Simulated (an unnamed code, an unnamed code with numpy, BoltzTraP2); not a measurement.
# CdCl2: deformation potentials from strained cells, part 2 of 2

What does a small strain do to the gap and valleys of CdCl2? The cell was relaxed beforehand at this level; its volume lies 12.8 % under that of the starting entry.

unnamed code; DFT LDA, scalar-relativistic, plane waves, PAW.

So far. Step 5 (Strained cell: uniform, -0.5 %): The pressure is 0.45 GPa.

## 10. Strained cell: along z, +0.5 %

A stretch along z gives the potentials and stresses for that axis.

The cell differs from the one that the last finished run ended in (b 3.750 → 3.764 Å, c 5.660 → 5.688 Å).

input.yaml reads:

```yaml
crystal:
  lattice:
    - [3.7589172542, 0.0030540038, -0.2035380334]
    - [1.8698035974, 3.259029717, -0.2301125365]
    - [0.3048653538, 0.2224551175, 5.6758500718]
  atoms:
    - { symbol: Cd, position: [0.5, 0.5, 0.0] }
    - { symbol: Cl, position: [0.8333009562, 0.833303993, 0.2505401833] }
    - { symbol: Cl, position: [0.1666990438, 0.166696007, 0.7494598167] }
kpoints:
  mp_grid: { grid: [6, 6, 4] }
hamiltonian:
  xc: lda
scf:
  occupations: { method: gaussian, width: 0.01 }
  n_extra_bands: 7
output:
  forces: true
  stress: true
  eigenvalues: true
  eigenstates: { kpoints: [[0.0, 0.0, 0.0], [0.0, 0.0, 0.5]] }
  write_potential: true
  volumetric_format: npy
relax:
  adjacent_minimum: "off"
  f_tol: 0.002
  max_steps: 30
```

Run with:

```bash
> dft run input.yaml --threads 2 --pin off --max-ram 5120MiB --backend cpu --events-out ev --progress --plain --runs-dir out
```

Numbers of over 12 decimals in the logs are rounded to 6 here.

The log of the run:

```text
[...]
Crystal: 3 atoms, lattice volume = 69.809 Å³
Basis set: ecut = 420 eV, 1387 PW (Γ)
Bands: 24, of which v1, the nominal top of the filled ones, is band 17 counted from 1 (16 counted from 0)
Symmetry: 2 space group operations
[...]
k-points: 76 of 144
[...]
k-point 75: bands = [... 13 lower, 2.8944, 3.3220, 4.1412, 4.2100, 9.1026, 11.0171, 13.3435, 14.1551, ... 3 higher]
--- Relaxed structure (4 steps of the walk, 4 accepted, 0 SCFs on fresh bases) ---
  F+E_penalty+E_count = -10209.20711983 eV   max|allowed force component| = 7.661e-4 eV/Å
  atoms:
    - { symbol: Cd, position: [0.500000, 0.5, 6.938893903907228e-18] }
    - { symbol: Cl, position: [0.833352, 0.833391, 0.249486] }
    - { symbol: Cl, position: [0.166648, 0.166609, 0.750514] }
[key lines of the parts left out:]
SCF converged after 3 iterations
Free energy (F): -10209.207120 eV
Fermi energy:    6.187383 eV
P = ⅓ Tr σ = -0.0728 GPa (-0.728 kbar)
```

It took 19 s on 2 threads of Arm Neoverse N1, shared host; peak memory 0.39 GiB; 37 s of CPU time.

From the run's Fermi level; bands 1 to 17 are filled. Levels at the listed points:

```tsv
k1	k2	k3	band 15 (eV)	band 16 (eV)	band 17 (eV)	band 18 (eV)	band 19 (eV)	band 20 (eV)
0	0	0	-1.899	-1.871	-1.871	1.708	4.218	7.458
0	0	0.5	-2.537	-1.709	-1.708	2.993	4.205	7.221
```

## 11. Strained cell: along z, -0.5 %

The opposite sign, so that central differences cancel the even orders.

The cell differs from the one that the last finished run ended in (c 5.688 → 5.632 Å).

input.yaml, as its differences from that of step 10:

```diff
@@ -2,5 +2,5 @@
   lattice:
-    - [3.7589172542, 0.0030540038, -0.2035380334]
-    - [1.8698035974, 3.259029717, -0.2301125365]
-    - [0.3048653538, 0.2224551175, 5.6758500718]
+    - [3.7589172542, 0.0030540038, -0.2015127794]
+    - [1.8698035974, 3.259029717, -0.2278228595]
+    - [0.3048653538, 0.2224551175, 5.6193739516]
   atoms:
```

The log of the run:

```text
[...]
k-point 75: bands = [... 13 lower, 3.0238, 3.4762, 4.2498, 4.3398, 9.2409, 11.1440, 13.4713, 14.3288, ... 3 higher]
--- Relaxed structure (4 steps of the walk, 4 accepted, 0 SCFs on fresh bases) ---
  F+E_penalty+E_count = -10209.20711398 eV   max|allowed force component| = 6.772e-4 eV/Å
  atoms:
    - { symbol: Cd, position: [0.500000, 0.500000, -6.938893903907228e-18] }
    - { symbol: Cl, position: [0.833250, 0.833241, 0.251573] }
    - { symbol: Cl, position: [0.166750, 0.166759, 0.748427] }
[key lines of the parts left out:]
SCF converged after 3 iterations
Free energy (F): -10209.207114 eV
Fermi energy:    6.318247 eV
P = ⅓ Tr σ = 0.0879 GPa (0.879 kbar)
```

It took 19 s on 2 threads; peak memory 0.39 GiB; 36 s of CPU time.

From the run's Fermi level; bands 1 to 17 are filled. Levels at the listed points:

```tsv
k1	k2	k3	band 15 (eV)	band 16 (eV)	band 17 (eV)	band 18 (eV)	band 19 (eV)	band 20 (eV)
0	0	0	-1.887	-1.887	-1.866	1.704	4.205	7.455
0	0	0.5	-2.554	-1.707	-1.705	3.031	4.209	7.199
```

## 12. Deformation potentials

Levels of different cells share no zero. Differences between bands need none; single edges are taken against the potential at the nuclei and a deep semicore band.

This step: DFT LDA, scalar-relativistic, plane waves, PAW (unnamed code with numpy post-processing).

Numbers from this step:

```yaml
modulus_for_uniform_scaling_voigt: 27.9 GPa
conduction_volume_potential: -2.022 eV, from the deepest semicore band
valence_volume_potential: -1.541 eV, from the deepest semicore band
longitudinal_constants: 63.7, 63.3, 23 GPa, along x, y and z of the run's Cartesian frame, ions relaxed
effective_acoustic_potentials: 2.48, 2.02 eV, electrons and holes, as the scattering model takes them: the volume part, with a shear part where a uniaxial potential or b and d were obtained; below cubic symmetry the r.m.s. over the strain directions that were run, each counted once
volume_deformation_potential_of_the_gap: -0.481 eV, dE_gap/dlnV
```

Central differences at +-0.005; hydro per unit volume strain; mean over a degenerate set; potential at the nuclei: smooth potential under a Gaussian of 0.2 Å, mean over atoms; neither reference gives absolute potentials. Deformation, by row:

```tsv
strain	band	point	kx (Å⁻¹)	ky (Å⁻¹)	kz (Å⁻¹)	dE/d(strain), from the electrostatic potential at the nuclei (eV)	the same from the deepest semicore band (eV)	lowest branch less the mean (eV)	highest branch less the mean (eV)
hydro	conduction	Γ	0	0	0	-2.409	-2.022	-	-
hydro	valence	A	-0.03	-0.022	-0.554	-1.927	-1.541	-0.004	0.004
xx	conduction	Γ	0	0	0	-3.546	-3.03	-	-
xx	valence	A	-0.03	-0.022	-0.554	-2.557	-2.041	-1.38	1.38
yy	conduction	Γ	0	0	0	-3.558	-3.042	-	-
yy	valence	A	-0.03	-0.022	-0.554	-2.558	-2.042	-1.286	1.286
zz	conduction	Γ	0	0	0	-0.1	0.02	-	-
zz	valence	A	-0.03	-0.022	-0.554	-0.669	-0.55	-0.151	0.151
```

One per cent more volume, by uniform scaling, moves the gap of 3.41 eV by -5 meV.

## 13. Summary of results

| Item | Value |
| --- | --- |
| modulus for uniform scaling (Voigt) | 27.9 GPa |
| conduction volume potential | -2.022 eV, from the deepest semicore band |
| valence volume potential | -1.541 eV, from the deepest semicore band |
| longitudinal constants | 63.7, 63.3, 23 GPa, along x, y and z of the run's Cartesian frame, ions relaxed |
| effective acoustic potentials | 2.48, 2.02 eV, electrons and holes, as the scattering model takes them: the volume part, with a shear part where a uniaxial potential or b and d were obtained; below cubic symmetry the r.m.s. over the strain directions that were run, each counted once |
| volume deformation potential of the gap | -0.481 eV, dE_gap/dlnV |

**Reading.** The gap changes by -0.48 eV per unit of uniform volume strain; no pressure coefficient is given, since the simple scheme used here fails for monoclinic and triclinic cells, for very soft cells and where levels near the edge can cross. Uniform shrinking of the cell opens the gap. Differences between bands need no reference. Shifts of a single edge depend on the reference, and neither one used here is absolute. Spin–orbit coupling is left out, which can shift and split bands of the heavier elements. The relaxation ended in space group P-3m1.

[Launcher and loader lines and one remark on files are left out of these logs.]

[Logs are printed without paths, hosts, clocks, repeated set-up lines and the standing remarks that a program may print on its own settings, such as how far it seeks lower states.]

[Hosts, paths, dates, database ids (printed as entryN), source tags and the programs' standing remarks are cut or masked in the printed files.]
